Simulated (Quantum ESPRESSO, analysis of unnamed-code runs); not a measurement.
Computed results, one entry a study.

**Migration in HfO2 (P2_1/c): O_i by the interstitialcy path, charge −2 (Quantum ESPRESSO)**

The cell holds 49 atoms: 16 Hf and 33 O. Cell: a = 9.411 Å, b = 8.427 Å, c = 9.411 Å, α = 110.9°, β = 113.5°, γ = 108.4°. It derives from HfO2 (space group P2_1/c). Nearest the centre at fractional (0.690, 0.855, 0.735): O49 at 0.85 Å, O39 at 2.12 Å, Hf4 at 2.18 Å, Hf8 at 2.20 Å, O48 at 2.32 Å, O20 at 2.72 Å, O22 at 2.73 Å, Hf10 at 2.74 Å. The cell carries charge −2.

* method: Quantum ESPRESSO plane-wave DFT, PBEsol, GBRV 1.5 PBEsol potentials; relaxation of all atoms of a defect supercell at fixed charge in a uniform background (and 1 further level or step)
* program: Quantum ESPRESSO 7.5
* settings of one run: cutoff 489.805 eV, 200 bands, potential files Hf: hf_pbesol_v1.uspp.F.UPF, O: o_pbesol_v1.2.uspp.F.UPF, valence Hf: 12.0, O: 6.0 e, potential kinds Hf: us, O: us, k points zone centre
* cost: 3 runs, 54 min in all on 4 MPI ranks of Arm Neoverse V1, shared host (the runs of this entry)
* notes: The cell carries charge −2 in a uniform background. The program’s warnings: negative rho. What this leaves open: sampling at the zone centre alone can move energies of charged and open-shell states by tenths of an eV or more in cells of this size; periodic copies of the defect are only 8.4 Å apart; spin–orbit coupling, which can matter with heavy atoms, is left out. The cutoff of 36 Ry is under the 40 Ry advised for these potentials.
* barrier forward: 0.63 eV
* barrier backward: 0.63 eV
* end less start: 0.00 eV
* hop length: 1.31 Å
* band iterations, as the log counts them: 20

The top of the band lies 0.63 eV above the start and 0.63 eV above the end, which are alike in energy and neighbours. With an assumed prefactor of 1e13 per second it gives one hop a second along this one path at about 250 K; whether such hops link up through the crystal wasn't checked.

[Hosts, paths, dates, database ids (printed as entryN), source tags and the programs' standing remarks are cut or masked in the printed files.]
